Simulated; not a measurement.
# O_i (6-fold void) in In6TeO12 (R-3): charge-transition levels and formation energies, part 2 of 2

Charge states of O_i (6-fold void) in In6TeO12 (R-3), set against the band edges. Model: a cell of 57 host atoms with 1 O put in.

Place-levels on LDA runs: charge-transition levels and formation energies with image-charge correction and potential alignment at the atomic sites.

So far. Step 3 (Placing the levels, LDA): Under LDA the gap is 1.33 eV, (+1/0) 0.32, (0/−1) 2.03 (outside the gap), (−1/−2) 1.08 eV.

## Step 4: Placing the levels, r2SCAN

Level of this step: place-levels on r2SCAN runs: charge-transition levels and formation energies with image-charge correction and potential alignment at the atomic sites.

r2SCAN on the same structure is run to see how far the result rests on the functional, though not on the errors that semilocal functionals share.

Contents of qm2.r2scan/input.yaml:

```yaml
crystal:
  checkpoint: "../qm2.relax_smeared.run"
  host: checkpoint
total_charge: -2
basis:
  ecutwfc: 500
  xc_grid: 2
hamiltonian:
  xc: r2scan
kpoints:
  mp_grid: { grid: [1, 1, 1] }
scf:
  occupations: { method: fermi_dirac, width: 0.01 }
  max_iter: 80
output:
  forces: true
  eigenvalues: true
  charged_corrections:
    epsilon: [4.84, 4.84, 4.75]
    static_epsilon: [15.58, 15.58, 14.15]
    defect_position: [0.0, 1.0, 0.5]
  eigenstates: { localisation: true }
  populations: true
checkpoint:
  write: "../qm2.r2scan.run"
  compress: false
  write_wavefunctions: false
  write_every: 100000
```

Run time: 16 s. Hardware: 4 threads of Arm Neoverse V2, shared host; peak memory 1.3 GiB; 60 s of CPU time.

Contents of levels.r2scan.yaml:

```yaml
host:
  run: host.r2scan.run
states: [qm2.r2scan.run, qm2_M2.r2scan.run, qm1_M1.r2scan.run, q0.r2scan.run, q0_M2.r2scan.run, qp1_M1.r2scan.run]
geometry_from:
  qm2.r2scan.run: qm2.relax_smeared.run
  qm2_M2.r2scan.run: qm2_M2.relax_smeared.run
  qm1_M1.r2scan.run: qm1_M1.relax_smeared.run
  q0.r2scan.run: q0.relax_smeared.run
  q0_M2.r2scan.run: q0_M2.relax.run
  qp1_M1.r2scan.run: qp1_M1.relax.run
  host.r2scan.run: host.relax.run
chemical_potentials:
  O:
    energy: -565.983079
    dataset: "<sha256 of the dataset>"
```

The run is started by

```console
$ dft place-levels levels.r2scan.yaml -- --threads 4 --pin off --max-ram 6594MiB
```

Numbers of over 12 decimals in the logs are rounded to 6 here.

What it wrote:

```text
(+1/0) 0.431 eV above the valence edge, 1.570 eV under the conduction edge
[...]
formation energy of charge +1: +1.772 eV with the Fermi level at the valence edge
formation energy of charge 0: +2.203 eV with the Fermi level at the valence edge
formation energy of charge -1: +4.185 eV with the Fermi level at the valence edge
formation energy of charge -2: +5.642 eV with the Fermi level at the valence edge
  edges by r2scan, gap 2.000 eV; the host is sampled to repeats of 8.94 Å
[... the lines on each state left out ...]
```

Run time: 0.42 s. Hardware: 4 threads.

Under r2SCAN the gap is 2.00 eV, (+1/0) 0.43, (0/−1) 1.98, (−1/−2) 1.46 eV; the steps are inverted, so the lowest state changes at (0/−2) 1.72 eV; the stage before (LDA) gave a gap of 1.33 eV and levels within 0.38 eV of these.

## Step 5: Another choice

The levels are placed again with one choice changed, to see how much they rest on it.

levels.try0.yaml is levels.point.yaml with these lines changed:

```diff
+epsilon: [4.84, 4.84, 4.75]
+static_epsilon: [4.84, 4.84, 4.75]
```

The run is started by

```console
$ dft place-levels levels.try0.yaml -- --threads 4 --pin off --max-ram 6594MiB
```

What it wrote:

```text
(+1/0) 0.129 eV above the valence edge, 1.197 eV under the conduction edge
(0/-1) 2.245 eV above the valence edge, in the conduction band; not on the lower envelope
(-1/-2) 1.412 eV above the valence edge (+1.713 eV without the band-filling correction), in the conduction band; not on the lower envelope
[...]
formation energy of charge +1: +1.378 eV with the Fermi level at the valence edge
formation energy of charge 0: +1.507 eV with the Fermi level at the valence edge
formation energy of charge -1: +3.752 eV with the Fermi level at the valence edge
formation energy of charge -2: +5.164 eV with the Fermi level at the valence edge
  edges by lda, gap 1.326 eV; the host is sampled to repeats of 8.94 Å
[... the lines on each state left out ...]
```

It took 0.4 s on 4 threads of Arm Neoverse V2, shared host.

The change: the electronic dielectric constant for relaxed ions.

Levels in eV above the valence top; the changed ones are not the defect's:

|  | gap (eV) | (+1/0) | (0/−1) | (−1/−2) |
| --- | --- | --- | --- | --- |
| changed | 1.33 | 0.13 | 2.25 | 1.41 |
| as set up | 1.33 | 0.32 | 2.03 | 1.08 |

The largest shift is 0.33 eV, band-filling terms included.

## Step 6: A changed set-up

A choice is tested by changing it alone.

levels.try1.yaml is levels.point.yaml with these lines changed:

```diff
+epsilon: 6.4
+static_epsilon: 20.07
```

The run is started by

```console
$ dft place-levels levels.try1.yaml -- --threads 4 --pin off --max-ram 6594MiB
```

What it wrote:

```text
(+1/0) 0.362 eV above the valence edge, 0.964 eV under the conduction edge
(0/-1) 2.015 eV above the valence edge, in the conduction band; not on the lower envelope
[...]
formation energy of charge +1: +1.144 eV with the Fermi level at the valence edge
formation energy of charge 0: +1.507 eV with the Fermi level at the valence edge
formation energy of charge -1: +3.521 eV with the Fermi level at the valence edge
formation energy of charge -2: +4.543 eV with the Fermi level at the valence edge
  edges by lda, gap 1.326 eV; the host is sampled to repeats of 8.94 Å
[... the lines on each state left out ...]
```

The job ended after 0.41 s (4 threads of Arm Neoverse V2, shared host).

The change: single dielectric constants in place of the tensors, a third over their means.

Levels in eV above the valence top; the changed ones are not the defect's:

|  | gap (eV) | (+1/0) | (0/−1) | (−1/−2) |
| --- | --- | --- | --- | --- |
| changed | 1.33 | 0.36 | 2.01 | 1.02 |
| as set up | 1.33 | 0.32 | 2.03 | 1.08 |

The largest shift is 0.06 eV.

## Step 7: Cost and result

Levels between neighbouring charges, in eV above each run's own valence top:

|  | gap (eV) | (+1/0) | (0/−1) | (−1/−2) | CPU time a state at this stage (restarts are quicker than cold starts) |
| --- | --- | --- | --- | --- | --- |
| LDA, zone centre alone | 1.33 | 0.32 | 2.03 | 1.08 | 74 s |
| r2SCAN on LDA structures, zone centre alone | 2.00 | 0.43 | 1.98 | 1.46 | 2.4 min |

## Step 8: Summary of results

```yaml
gap_of_the_host: 1.33 eV (LDA)
level_plus_1_over_0: 0.32 eV above the valence top
level_0_minus_1: 2.03 eV above the valence top, past the conduction bottom, not a change between lowest states
level_minus_1_minus_2: 1.08 eV above the valence top, not a change between lowest states
lowest_of_the_charges_placed_just_above_the_valence_top_0p02_ev: +1
lowest_of_the_charges_placed_just_below_the_conduction_bottom_0p02_ev: 0
lowest_formation_energy_at_mid_gap_of_the_charges_run_elemental_references: 1.51 eV
```

In words: Of the charges placed (−2, −1, 0 and +1), the lowest changes at 0.32 eV (+1/0) above the valence top, in a gap of 1.33 eV. Charges above +1 were not placed, so these runs say nothing of levels that involve them. States placed: +1 at 1 μB; 0 at 0 μB and 2 μB; −1 at 1 μB; −2 at 0 μB and 2 μB. Other spin states or structures, where not listed, weren't placed. At charge −2, −1, 0 and +1 the atom put in ends up to 1.6 Å from its starting place, so the name tells the start alone and the levels can join different sites. The host's edges are those of its k-mesh, which holds the zone centre of the supercell; an edge off that mesh would narrow the gap. The program doubts the alignment of potentials for at least one state, a sign that the cell is small. Limits: sampling at the zone centre alone can move energies of charged and open-shell states by tenths of an eV or more in cells of this size; the images are only 8.9 Å apart; LDA makes the gap too small and tends to spread out bound carriers; where a gas molecule sets a chemical potential or the host's formation energy, its binding is uncorrected; spin–orbit coupling, which can matter with heavy atoms, is left out.

[Logs are printed without paths, hosts, clocks, repeated set-up lines and the standing remarks that a program may print on its own settings, such as how far it seeks lower states.]

[Hosts, paths, dates, database ids (printed as entryN), source tags and the programs' standing remarks are cut or masked in the printed files.]

[Where a table of states has a column of steps, it counts the stored structures, which are thinned; the runs took as many ionic steps or more.]

[A defect's name tells the site on which it was built; relaxed atoms can leave that site.]

[For some hosts the program warned that the k-mesh of the response run may be too coarse for force constants and the static dielectric constant; such warnings are not shown here.]
